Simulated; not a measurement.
# The hydrogen on a lattice site H_C in SiC (P6_3mc) at charge −1

How does the lattice of SiC (P6_3mc) respond to H_C at charge −1, and which states lie at the filling edge? The model is a cell of 108 host atoms with 1 C taken out and 1 H put in.

Program: an electronic-structure code. Level of theory: plane-wave PAW DFT, r2SCAN and HSE06; relaxation and single points of a defect supercell at fixed charge in a uniform background. Results are calculated unless marked as measured.

Report form: the programs' logs are mostly left out.

In doubt: a hybrid run on one k-point (steps 3, 4, 5), which bears on gaps, levels and energies.

## 1. Set-up

The cell holds 108 atoms: 54 Si, 53 C and 1 H. Its edges and angles: a = 9.236 Å, b = 9.236 Å, c = 15.108 Å, α = 90.0°, β = 90.0°, γ = 120.0°. It derives from SiC (space group P6_3mc). Nearest the centre at fractional (0.556, 0.444, 0.542): H59 at 0.00 Å, Si89 at 1.89 Å, Si53 at 1.89 Å, Si101 at 1.89 Å, Si51 at 1.89 Å, C23 at 3.08 Å, C47 at 3.08 Å, C11 at 3.08 Å. The cell carries charge −1.

The host's dielectric constants go in as inputs: (7.09, 7.09, 7.35) for the electrons alone, (10.43, 10.43, 10.95) with the ions, computed on the host (DFPT, PBEsol, on the r2SCAN cell), and a cell off the functional's own equilibrium shifts the ionic part.

The cell's shortest repeat is 9.2 Å.

## 2. Relaxing the atoms, r2SCAN

Random displacements of about 0.05 Å break the site symmetry at the start, so that the relaxation can reach a distorted minimum if there is one. Forces are taken at one point at (¼, ¼, ¼). The cell holds 1 electron more than the neutral one, with a uniform background that keeps it neutral on the whole.

A first try with fixed occupations did not converge (60 cycles in all, 44 s). This run has a Fermi–Dirac width of 0.01 eV.

Input file qm1.relax_smeared/input.yaml:

```yaml
crystal:
  lattice:
    - [3.07866498, 0.0, 0.0]
    - [-1.53933249, 2.66620208, 0.0]
    - [0.0, 0.0, 15.1078644]
  atoms:
    - { symbol: Si, position: [0.333333, 0.666667, 0.832985] }
    - { symbol: Si, position: [0.666667, 0.333333, 0.332985] }
    - { symbol: Si, position: [0.666667, 0.333333, 0.666501] }
    - { symbol: Si, position: [0.333333, 0.666667, 0.166501] }
    - { symbol: Si, position: [0.0, 0.0, 0.499722] }
    - { symbol: Si, position: [0.0, 0.0, 0.999722] }
    - { symbol: C, position: [0.0, 0.0, 0.874367] }
    - { symbol: C, position: [0.0, 0.0, 0.374367] }
    - { symbol: C, position: [0.333333, 0.666667, 0.707997] }
    - { symbol: C, position: [0.666667, 0.333333, 0.207997] }
    - { symbol: C, position: [0.666667, 0.333333, 0.541528] }
    - { symbol: C, position: [0.333333, 0.666667, 0.041528] }
  supercell: [3, 3, 1]
  defects: [{ substitution: { at: 58, symbol: H } }]
total_charge: -1
basis:
  ecutwfc: 500
  xc_grid: 2
hamiltonian:
  xc: r2scan
  pseudopotentials: { kind: paw, paw: { folder: soft_1 } }
kpoints:
  mp_grid: { grid: [1, 1, 1], shift: [0.25, 0.25, 0.25] }
scf:
  occupations: { method: fermi_dirac, width: 0.01 }
  max_iter: 60
output:
  forces: true
  charged_corrections:
    epsilon: [7.09, 7.09, 7.35]
    static_epsilon: [10.43, 10.43, 10.95]
    defect_position: [0.555556, 0.444444, 0.541529]
relax:
  f_tol: 0.02
  max_steps: 60
  random_displacement: { amplitude: 0.05, seed: 4017 }
checkpoint:
  write: "../qm1.relax_smeared.run"
  compress: false
  write_wavefunctions: true
  write_every: 100000
```

Started as:

```sh
> dft run input.yaml --threads 8 --pin off --max-ram 18841MiB --backend cpu --events-out ev --progress --plain --runs-dir out
```

Wall time 2.9 min (8 threads of Arm Neoverse V2, shared host); peak memory 3 GiB; 22 min of CPU time.

Step by step:

```csv
step,energy less that of the first step (eV),largest force component (eV/Å)
1,0.0000,2.0907
2,-2.9351,1.6880
3,-4.0716,0.9581
4,-4.5372,0.8645
5,-4.8281,0.5852
6,-4.9761,0.4075
7,-4.9968,0.4657
8,-5.0301,0.0937
9,-5.0338,0.0818
10,-5.0385,0.0602
11,-5.0408,0.0466
12,-5.0415,0.0335
13,-5.0419,0.0247
14,-5.0420,0.0230
15,-5.0421,0.0093
```

The atoms that moved most (Å, from the sites as typed, ahead of the random displacement, the mean shift of all atoms taken out):

```csv
atom,dx,dy,dz,length
H59,-0.710,-0.396,0.525,0.968
Si101,0.127,-0.157,0.144,0.248
Si89,-0.122,0.097,-0.098,0.185
Si51,-0.027,0.159,-0.005,0.161
Si53,-0.003,-0.104,-0.032,0.109
C57,-0.041,0.051,0.059,0.088
C92,0.022,-0.015,-0.076,0.081
C11,-0.027,-0.070,-0.013,0.076
```

The largest force component ends at 0.0093 eV/Å, within the tolerance of 0.02 eV/Å. The energy fell by 5.04 eV, counted from the randomly displaced start.

Neighbours of H59 at the end:

```csv
atom,distance (Å)
Si53,1.569
Si51,1.618
Si101,2.407
C23,2.466
C45,2.473
Si89,2.501
C11,2.549
C57,2.596
```

## 3. Geometry, HSE06

A change of functional changes the forces, most of all where a carrier localises, so the structure is relaxed again under HSE06.

Input file qm1.hrelax/input.yaml:

```yaml
crystal:
  checkpoint: "../qm1.relax_smeared.run"
  host: checkpoint
total_charge: -1
basis:
  ecutwfc: 420
  xc_grid: 2
hamiltonian:
  xc: hse06
  pseudopotentials: { kind: paw, paw: { folder: soft_1 } }
kpoints:
  mp_grid: { grid: [1, 1, 1], shift: [0.25, 0.25, 0.25] }
scf:
  occupations: { method: fermi_dirac, width: 0.01 }
  max_iter: 60
output:
  forces: true
  charged_corrections:
    epsilon: [7.09, 7.09, 7.35]
    static_epsilon: [10.43, 10.43, 10.95]
    defect_position: [0.555556, 0.444444, 0.541529]
relax:
  f_tol: 0.03
  max_steps: 40
  escape_saddle: false
checkpoint:
  write: "../qm1.hrelax.run"
  compress: false
  write_wavefunctions: true
  write_every: 100000
```

It took 6.5 min on 8 threads; peak memory 3.4 GiB; 50 min of CPU time.

Step by step:

```csv
step,energy less that of the first step (eV),largest force component (eV/Å)
1,0.0000,0.0729
2,-0.0011,0.0493
3,-0.0016,0.0253
```

The atoms that moved most (Å):

```csv
atom,dx,dy,dz,length
H59,0.003,0.008,-0.010,0.013
Si53,-0.006,0.000,-0.002,0.006
Si51,0.002,0.003,0.004,0.005
C71,0.003,-0.004,-0.001,0.005
```

The largest force component ends at 0.0253 eV/Å, within the tolerance of 0.03 eV/Å. The energy fell by 0.00 eV.

Neighbours of H59 at the end:

```csv
atom,distance (Å)
Si53,1.571
Si51,1.627
Si101,2.392
C23,2.468
C45,2.481
Si89,2.495
C11,2.556
C57,2.603
```

## 4. Single point

This run also reports how far each state near the gap is spread.

Input file qm1.hybq/input.yaml:

```yaml
crystal:
  checkpoint: "../qm1.hrelax.run"
  host: checkpoint
total_charge: -1
basis:
  ecutwfc: 420
  xc_grid: 2
hamiltonian:
  xc: hse06
  pseudopotentials: { kind: paw, paw: { folder: soft_1 } }
kpoints:
  mp_grid: { grid: [1, 1, 1], shift: [0.25, 0.25, 0.25] }
scf:
  occupations: { method: fermi_dirac, width: 0.01 }
  max_iter: 60
output:
  forces: true
  charged_corrections:
    epsilon: [7.09, 7.09, 7.35]
    static_epsilon: [10.43, 10.43, 10.95]
    defect_position: [0.555556, 0.444444, 0.541529]
  eigenvalues: true
  eigenstates: { localisation: true }
  populations: true
checkpoint:
  read: "../qm1.hrelax.run"
  write: "../qm1.hybq.run"
  compress: false
  write_wavefunctions: false
  write_every: 100000
```

Wall time 1.8 min (8 threads); peak memory 3.8 GiB.

From eigenstates.tsv, first k-point; energies on the run's zero. The participation number counts the atoms that a state is spread over, of 108; bands count from 0.

```csv
spin,band,energy (eV),occupation,participation,largest share on,share
both,209,8.230,2.00,77.3,C55,0.03
both,210,8.263,2.00,78.9,C47,0.02
both,211,8.335,2.00,72.2,C105,0.03
both,212,8.448,2.00,78.5,C32,0.02
both,213,9.295,2.00,14.0,Si101,0.16
both,214,10.490,2.00,15.2,Si51,0.13
both,215,12.006,0.00,36.9,Si89,0.08
both,216,12.256,0.00,82.4,Si76,0.02
both,217,12.340,0.00,85.0,Si101,0.02
both,218,12.558,0.00,81.3,Si89,0.03
both,219,12.706,0.00,63.2,Si101,0.06
```

Under HSE06 at one point at (¼, ¼, ¼), the highest filled state is spread over 15 of 108 atoms, and the lowest empty one, 1.52 eV above it, is spread over 37 of 108 atoms.

Valence electrons by atom (Löwdin), nearest atoms first, with the excess over far atoms of the same element, which can also hold differences between inequivalent host sites (the log counts sites from 0):

```csv
atom,distance from the centre (Å),electrons,excess
H59,0.96,1.113,-
Si101,1.69,3.354,0.380
Si89,1.78,3.363,0.389
Si51,1.89,3.293,0.319
Si53,1.96,3.247,0.273
C71,3.02,4.917,-0.042
C45,3.02,4.930,-0.029
C47,3.03,4.914,-0.044
```

## 5. A run that was set up wrongly

The same state is set up once more, with less care.

Input file qm1.hrelax.try0/input.yaml:

```yaml
crystal:
  lattice:
    - [9.23599493, 0.0, 0.0]
    - [-4.61799746, 7.99860624, 0.0]
    - [0.0, 0.0, 15.1078644]
  atoms:
    - { symbol: Si, position: [0.113179, 0.223655, 0.832043] }
    - { symbol: Si, position: [0.219978, 0.108447, 0.331991] }
[... 20 atom lines left out ...]
    - { symbol: C, position: [0.219373, 0.441169, 0.540029] }
[... 21 atom lines left out ...]
    - { symbol: C, position: [0.449355, 0.230477, 0.706249] }
[... 1 atom line left out ...]
    - { symbol: C, position: [0.554904, 0.11624, 0.539988] }
[... 3 atom lines left out ...]
    - { symbol: Si, position: [0.562628, 0.464459, 0.666361] }
[... 1 atom line left out ...]
    - { symbol: Si, position: [0.325486, 0.320097, 0.497398] }
[... 5 atom lines left out ...]
    - { symbol: H, position: [0.454457, 0.395723, 0.575567] }
[... 11 atom lines left out ...]
    - { symbol: C, position: [0.555489, 0.771066, 0.541739] }
[... 17 atom lines left out ...]
    - { symbol: Si, position: [0.659344, 0.345719, 0.493022] }
[... 5 atom lines left out ...]
    - { symbol: C, position: [0.885161, 0.444829, 0.540237] }
[... 5 atom lines left out ...]
    - { symbol: Si, position: [0.670045, 0.646283, 0.509041] }
[... 2 atom lines left out ...]
    - { symbol: C, position: [0.665737, 0.662184, 0.377264] }
[... 2 atom lines left out ...]
    - { symbol: C, position: [0.894433, 0.779577, 0.542126] }
    - { symbol: C, position: [0.778974, 0.889448, 0.041544] }
  host:
    repeats: [3, 3, 1]
    atoms:
      - { symbol: Si, position: [0.333333, 0.666667, 0.832985] }
      - { symbol: Si, position: [0.666667, 0.333333, 0.332985] }
      # ... 10 more atoms of the perfect host
total_charge: -1
basis:
  ecutwfc: 420
  xc_grid: 2
hamiltonian:
  xc: hse06
  pseudopotentials: { kind: paw, paw: { folder: soft_1 } }
kpoints:
  mp_grid: { grid: [1, 1, 1], shift: [0.25, 0.25, 0.25] }
scf:
  occupations: { method: fermi_dirac, width: 0.01 }
  exx: { singularity: none }
  max_iter: 60
output:
  forces: true
  charged_corrections:
    epsilon: [7.09, 7.09, 7.35]
    static_epsilon: [10.43, 10.43, 10.95]
    defect_position: [0.555556, 0.444444, 0.541529]
  eigenvalues: true
```

Wall time 3.2 min (8 threads); peak memory 3.8 GiB; 24 min of CPU time.

The run finished. A setting was moved off its sound value on purpose, so it serves as a test and not as the result.

The fault put into the input: no treatment of the exchange singularity.

What was changed: scf.exx.singularity = "none".

Its energy stands 4.208 eV below that of the sound run.

## 6. What came out

```json
{
 "charge": "−1",
 "total moment": "none, the run has no spin polarisation",
 "energy gained in the first finished relaxation of this state as set up": "5.04 eV, from the randomly displaced start",
 "largest displacement from the ideal sites (HSE06)": "0.97 Å, counted against the far atoms",
 "neighbours of H59 (HSE06)": "Si 1.57, Si 1.63, Si 2.39, C 2.47, C 2.48, Si 2.49 Å",
 "move of H59 off its site": "0.97 Å",
 "highest filled state at the first k-point": "spread over 15 of 108 atoms",
 "lowest empty state at the first k-point": "1.52 eV above it, spread over 37 of 108 atoms"
}
```

What this shows: At charge −1 the cell relaxes by 5.04 eV from its start (a figure that depends in part on that start) in its first finished relaxation; after the last one (HSE06) atoms stand up to 0.97 Å from the ideal sites; at the first k-point the highest filled state is spread over 15 of 108 atoms and the lowest empty one lies 1.52 eV above it. The energy fell by 5.042 eV from the randomly displaced start; against the sites as typed, H59 ends farthest off, by 0.97 Å, once the mean shift is taken out. H59 ends 0.97 Å from where it was put, so the defect's name tells the start alone. Under HSE06, first to last step the energy falls by 0.002 eV; the largest move, 0.013 Å, is that of H59. Fixed occupations did not converge here, and a width of 0.01 eV did. Limits: one k-point off the zone centre stands for the whole zone.

[Logs are printed without paths, hosts, clocks, repeated set-up lines and the standing remarks that a program may print on its own settings, such as how far it seeks lower states.]

[Hosts, paths, dates, database ids (printed as entryN), source tags and the programs' standing remarks are cut or masked in the printed files.]

[A defect's name tells the site on which it was built; relaxed atoms can leave that site.]

[For some hosts the program warned that the k-mesh of the response run may be too coarse for force constants and the static dielectric constant; such warnings are not shown here.]
